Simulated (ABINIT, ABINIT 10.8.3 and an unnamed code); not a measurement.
**NaAsF6 (R-3): one GW calculation in two programs**

Aim: repeat a many-body step on NaAsF6 (R-3) in a second program.

Method: PBEsol and many-body steps on it, plane waves, in ABINIT 10.8.3 and the unnamed code.

This is a report of a sequence of runs, with most program output left out.

### Step 1. Starting point

It takes space group R-3 (No. 148, trigonal). The conventional cell has a = 5.097 Å, b = 5.097 Å, c = 14.122 Å, α = 90.00°, β = 90.00°, γ = 120.00°. Nearest to Na lie 6 F at 2.28 Å. Nearest to As lie 6 F at 1.74 Å. Nearest to F lie 1 As at 1.74 Å and 1 Na at 2.28 Å. Farther neighbours and most contacts between anions are not listed.

The cell and positions are those that the Materials Project relaxed with its own functionals (PBE, PBE+U or r2SCAN), kept fixed.

### Step 2. Empty states on the mesh, 2×2×2 mesh, 229 bands

This step: ABINIT 10.8.3; DFT, PBEsol, plane waves, norm-conserving pseudopotentials.

The sums over transitions need many empty states on a uniform mesh; this step solves for them.

run.abi reads:

```
acell 3*1.0 Angstrom
rprim 
  2.548317025914 1.471271520892 4.707294566700
  -2.548317025914 1.471271520892 4.707294566700
  0.000000000000 -2.942543041784 4.707294566700
ntypat 3
znucl 11 33 9
natom 8
typat 1 2 3 3 3 3 3 3
xred 
  0.500000000000 0.500000000000 0.500000000000
  -0.000000000000 0.000000000000 0.000000000000
  0.348130510000 0.076071740000 0.790012280000
  0.790012280000 0.348130510000 0.076071740000
  0.076071740000 0.790012280000 0.348130510000
  0.651869490000 0.923928260000 0.209987720000
  0.209987720000 0.651869490000 0.923928260000
  0.923928260000 0.209987720000 0.651869490000
pp_dirpath "pseudos"
pseudos "Na.upf, As.upf, F.upf"
ecut 44
ngkpt 2 2 2
nshiftk 1
shiftk 0 0 0
kptopt 1
chksymbreak 0
iscf -2
irdden 1
istwfk *1
nband 229
nbdbuf 20
tolwfr 1e-09
nstep 60
prtvol 0
indata_prefix "in"
outdata_prefix "out"
tmpdata_prefix "tmp"
```

On the command line:

```bash
$ OMP_NUM_THREADS=1 mpirun -n 4 abinit run.abi > log
```

Numbers from this step:

| Item | Value |
| --- | --- |
| gap | 5.618 eV |
| k of the valence top | 0.5, 0.5, 0 |
| k of the conduction bottom | 0, 0, 0 |
| least direct gap | 5.695 eV |
| k points computed | 4 |
| lowest point of the top converged band, above the valence top | 79.4621 eV |

On this mesh the gap is 5.618 eV.

The density comes from a self-consistent run that is not shown.

### Step 3. Screening, 2×2×2 mesh, 107 bands, screening to 114.3 eV

The RPA dielectric matrix is built and inverted for each q.

This step: RPA screening on PBEsol, plane waves, norm-conserving pseudopotentials.

run.abi: that of step 2 with these lines changed.

```diff
@@ -26,10 +26,11 @@
 chksymbreak 0
-iscf -2
-irdden 1
 istwfk *1
-nband 229
-nbdbuf 20
-tolwfr 1e-09
-nstep 60
-prtvol 0
+occopt 1
+irdwfk 1
+optdriver 3
+nband 107
+ecuteps 4.2
+inclvkb 2
+awtr 1
+symchi 1
 indata_prefix "in"
```

Numbers from this step:

```yaml
eps_infinity_with_local_fields_on_this_mesh_along_the_program_s_q_direction: 1.859
the_same_without_local_fields: 2.064
plasma_frequency: 31.04 eV
plane_waves_in_the_screening_matrix: 297
```

Local fields lower ε∞ by 10 %. On a Γ-centred mesh this coarse the value itself is usually too large, while a short band sum pulls it down.

### Step 4. ABINIT, norm-conserving, Godby-Needs plasmon pole

The self-energy is evaluated for the states that the input lists, and the levels follow from it, in one-shot runs by the linearised quasiparticle equation.

This step: G0W0 on PBEsol, plane waves, norm-conserving pseudopotentials.

run.abi: that of step 3 with these lines changed.

```diff
@@ -29,8 +29,17 @@
 irdwfk 1
-optdriver 3
+optdriver 4
 nband 107
+gwcalctyp 0
+ecutsigx 44
+symsigma 1
+nkptgw 2
+kptgw 
+  0.5000000000 0.5000000000 0.0000000000
+  0.0000000000 0.0000000000 0.0000000000
+bdgw 
+  36 39
+  36 39
 ecuteps 4.2
-inclvkb 2
-awtr 1
-symchi 1
+irdscr 1
+ppmodel 1
 indata_prefix "in"
```

Numbers from this step:

```yaml
g0w0_gap_on_the_points_computed: 10.65 eV
starting_gap_on_the_mesh: 5.618 eV
k_of_the_valence_top: 0.5, 0.5, 0
k_of_the_conduction_bottom: 0, 0, 0
z_at_the_valence_top: 0.828
z_at_the_conduction_bottom: 0.879
least_direct_g0w0_gap_on_the_computed_points: 10.74 eV
```

The gap on the mesh goes from 5.62 eV to 10.65 eV, a correction of +5.03 eV.

### Step 5. Screening, 2×2×2 mesh, 107 bands, screening to 114.3 eV

This step: RPA screening on PBEsol, plane waves, norm-conserving pseudopotentials.

run.abi: that of step 4 with these lines changed.

```diff
@@ -29,17 +29,14 @@
 irdwfk 1
-optdriver 4
+optdriver 3
 nband 107
-gwcalctyp 0
-ecutsigx 44
-symsigma 1
-nkptgw 2
-kptgw 
-  0.5000000000 0.5000000000 0.0000000000
-  0.0000000000 0.0000000000 0.0000000000
-bdgw 
-  36 39
-  36 39
 ecuteps 4.2
-irdscr 1
-ppmodel 1
+inclvkb 2
+awtr 1
+symchi 1
+gwcalctyp 2
+nfreqre 16
+freqremax 40 eV
+nfreqim 8
+spmeth 1
+nomegasf 120
 indata_prefix "in"
```

Numbers from this step:

```yaml
eps_infinity_with_local_fields_on_this_mesh_along_the_program_s_q_direction: 1.865
the_same_without_local_fields: 2.074
plasma_frequency: 31.04 eV
plane_waves_in_the_screening_matrix: 297
```

### Step 6. ABINIT, norm-conserving, contour deformation

This step: G0W0 on PBEsol, plane waves, norm-conserving pseudopotentials.

run.abi: that of step 5 with these lines changed.

```diff
@@ -29,14 +29,16 @@
 irdwfk 1
-optdriver 3
+optdriver 4
 nband 107
+gwcalctyp 2
+ecutsigx 44
+symsigma 1
+nkptgw 2
+kptgw 
+  0.5000000000 0.5000000000 0.0000000000
+  0.0000000000 0.0000000000 0.0000000000
+bdgw 
+  36 39
+  36 39
 ecuteps 4.2
-inclvkb 2
-awtr 1
-symchi 1
-gwcalctyp 2
-nfreqre 16
-freqremax 40 eV
-nfreqim 8
-spmeth 1
-nomegasf 120
+irdscr 1
 indata_prefix "in"
```

Numbers from this step:

- G0W0 gap on the points computed: 10.57 eV
- starting gap on the mesh: 5.618 eV
- k of the valence top: 0.5, 0.5, 0
- k of the conduction bottom: 0, 0, 0
- Z at the valence top: 0.809
- Z at the conduction bottom: 0.872
- least direct G0W0 gap on the computed points: 10.67 eV

Against G0W0 in ABINIT (2×2×2 mesh, 107 bands, screening to 114.3 eV, Godby-Needs plasmon pole), the gap moves by −0.076 eV.

### Step 7. The unnamed code, norm-conserving, Godby-Needs plasmon pole

This step: unnamed code; G0W0 on PBEsol, plane waves, norm-conserving pseudopotentials.

G0W0 replaces the xc potential by the self-energy, built once from these orbitals. Only a window of levels is corrected, while the sums run over the empty bands that the input names.

input.yaml reads:

```yaml
crystal:
  lattice:
    - [2.5483170259, 1.4712715209, 4.7072945667]
    - [-2.5483170259, 1.4712715209, 4.7072945667]
    - [0.0, -2.9425430418, 4.7072945667]
  atoms:
    - { symbol: Na, position: [0.5, 0.5, 0.5] }
    - { symbol: As, position: [0.0, 0.0, 0.0] }
    - { symbol: F, position: [0.34813051, 0.07607174, 0.79001228] }
    - { symbol: F, position: [0.79001228, 0.34813051, 0.07607174] }
    - { symbol: F, position: [0.07607174, 0.79001228, 0.34813051] }
    - { symbol: F, position: [0.65186949, 0.92392826, 0.20998772] }
    - { symbol: F, position: [0.20998772, 0.65186949, 0.92392826] }
    - { symbol: F, position: [0.92392826, 0.20998772, 0.65186949] }
kpoints:
  mp_grid: { grid: [2, 2, 2] }
hamiltonian:
  xc: pbesol
  pseudopotentials: { kind: nc, accuracy: stringent }
scf:
  occupations: { method: fixed }
gw:
  n_empty_bands: 70
  ecut_chi: 114.29
  qp_bands: [v2, c2]
  qp_kpoints: [[0.5, 0.5, 0.0], [0.0, 0.0, 0.0]]
  screening: { model: godby_needs }
  pair_densities: pseudo
  plasmon_pole_fit_frequency: 31.0412
basis:
  ecutwfc: 1197.3
```

On the command line:

```bash
$ dft run input.yaml --threads 4 --pin off --max-ram 7372MiB --backend cpu --events-out ev --progress --plain --runs-dir out
```

The job ended after 9.1 s (4 threads; peak memory 0.84 GiB).

Numbers from this step:

- G0W0 gap on the points computed: 10.88 eV
- starting gap on the mesh: 5.617 eV
- Z at the valence top: 0.8231
- Z at the conduction bottom: 0.8731
- k of the valence top: 0, -0.5, -0.5
- k of the conduction bottom: 0, 0, 0
- gap by the linearised equation: 10.93 eV

Against G0W0 in ABINIT (2×2×2 mesh, 107 bands, screening to 114.3 eV, Godby-Needs plasmon pole), the gap moves by +0.227 eV.

### Step 8. The unnamed code, PAW, contour deformation

This step: G0W0 on PBEsol, plane waves, PAW.

input.yaml: that of step 7 with these lines changed.

```diff
@@ -18,3 +18,2 @@
   xc: pbesol
-  pseudopotentials: { kind: nc, accuracy: stringent }
 scf:
@@ -26,6 +25,2 @@
   qp_kpoints: [[0.5, 0.5, 0.0], [0.0, 0.0, 0.0]]
-  screening: { model: godby_needs }
-  pair_densities: pseudo
-  plasmon_pole_fit_frequency: 31.0412
-basis:
-  ecutwfc: 1197.3
+  screening: { model: contour_deformation }
```

Run time: 3.3 s. Hardware: 4 threads; peak memory 0.43 GiB; 11 s of CPU time.

This step gave:

```yaml
g0w0_gap_on_the_points_computed: 10.93 eV
starting_gap_on_the_mesh: 5.676 eV
z_at_the_valence_top: 0.8014
z_at_the_conduction_bottom: 0.8649
k_of_the_valence_top: 0, -0.5, -0.5
k_of_the_conduction_bottom: 0, 0, 0
gap_by_the_linearised_equation: 11.03 eV
```

Against G0W0 in ABINIT (2×2×2 mesh, 107 bands, screening to 114.3 eV, contour deformation), the gap moves by +0.357 eV.

### Step 9. The unnamed code, norm-conserving, contour deformation

This step: G0W0 on PBEsol, plane waves, norm-conserving pseudopotentials.

input.yaml: that of step 8 with these lines changed.

```diff
@@ -18,2 +18,3 @@
   xc: pbesol
+  pseudopotentials: { kind: nc, accuracy: stringent }
 scf:
@@ -26 +27,4 @@
   screening: { model: contour_deformation }
+  pair_densities: pseudo
+basis:
+  ecutwfc: 1197.3
```

Wall time 9 s (4 threads); peak memory 0.84 GiB.

Numbers from this step:

- G0W0 gap on the points computed: 10.76 eV
- starting gap on the mesh: 5.617 eV
- k of the valence top: 0, -0.5, -0.5
- k of the conduction bottom: 0, 0, 0
- gap by the linearised equation: 10.86 eV

Against G0W0 in ABINIT (2×2×2 mesh, 107 bands, screening to 114.3 eV, contour deformation), the gap moves by +0.184 eV.

### Step 10. The runs together

Times are wall times on the hardware named with each run, good to a factor of about two.

```tsv
run	mesh	bands	screening cutoff (eV)	DFT gap (eV)	gap on the mesh (eV)	direct (eV)	ε∞ used	time
ABINIT, norm-conserving, Godby-Needs plasmon pole	2×2×2	107	114.3	5.618	10.648	10.744	1.86	-
ABINIT, norm-conserving, contour deformation	2×2×2	107	114.3	5.618	10.572	10.666	1.86	-
unnamed code, norm-conserving, Godby-Needs plasmon pole	2×2×2	107	114.29	5.617	10.875	-	1.87	9.1 s
unnamed code, PAW, contour deformation	2×2×2	103	114.29	5.676	10.929	-	1.87	3.3 s
unnamed code, norm-conserving, contour deformation	2×2×2	107	114.29	5.617	10.756	-	1.87	9 s
```

### Step 11. Summary of results

```yaml
abinit_norm_conserving_godby_needs_plasmon_pole: 10.648 eV
abinit_norm_conserving_contour_deformation: 10.572 eV
dft_norm_conserving_godby_needs_plasmon_pole: 10.875 eV
dft_paw_contour_deformation: 10.929 eV
dft_norm_conserving_contour_deformation: 10.756 eV
known_limits: not at the basis limit; no spin-orbit coupling; coarse k mesh
```

**Reading.** The unnamed code, norm-conserving, Godby-Needs plasmon pole lies +0.227 eV from ABINIT, norm-conserving, Godby-Needs plasmon pole; the starts differ by −0.001 eV and the shifts by +0.228 eV. The unnamed code solves the quasiparticle equation for its root while ABINIT linearises it; linearised, the unnamed code gives 10.931 eV, +0.283 eV from ABINIT. The unnamed code, PAW, contour deformation lies +0.357 eV from ABINIT, norm-conserving, contour deformation; the starts differ by +0.059 eV and the shifts by +0.298 eV. The unnamed code solves the quasiparticle equation for its root while ABINIT linearises it; linearised, the unnamed code gives 11.032 eV, +0.460 eV from ABINIT. The unnamed code, norm-conserving, contour deformation lies +0.184 eV from ABINIT, norm-conserving, contour deformation; the starts differ by −0.001 eV and the shifts by +0.185 eV. The unnamed code solves the quasiparticle equation for its root while ABINIT linearises it; linearised, the unnamed code gives 10.860 eV, +0.288 eV from ABINIT. Rows with PAW differ in potentials and in the treatment of core-valence exchange; only pairs with norm-conserving files and the same frequency model test the programs themselves. The unnamed code builds its density on the GW mesh itself and its time holds the whole chain; ABINIT read a density from a denser mesh. Bands and cutoff are finite, so the gap is not at the basis limit. The miss can reach some tenths of an eV and take either sign; the mesh is an error of its own. In the G0W0 runs levels were corrected at 2 k points alone, so a gap called «on the mesh» is the least over those, and an edge elsewhere would be missed. The 2×2×2 mesh is coarse for this cell (its supercell is 11 Å along the shortest edge). The RPA ε∞ on it, from the PBEsol start, is 1.86 and 1.87; such meshes misread the long-range screening, most where the gap is narrow. The many-body steps are scalar-relativistic: spin-orbit coupling is not in them.

[Paths, hosts, dates, memory and timing lines, banners, echoed tables and standing remarks are left out of the program output.]

[Logs are printed without paths, hosts, clocks, repeated set-up lines and the standing remarks that a program may print on its own settings, such as how far it seeks lower states.]

[Runs of the session that timed out or met a known fault of the program may be left out.]

[Hosts, paths, dates, database ids (printed as entryN), source tags and the programs' standing remarks are cut or masked in the printed files.]

[G0W0 gaps are taken among the corrected bands and points alone; a level outside them can change the order at an edge.]

[Where the unnamed code stands beside ABINIT at settings called matched, ABINIT's density can come from a denser mesh and the files from another edition; pairs whose starting gaps differed by over 0.03 eV were left out, so agreement reads better than it is.]
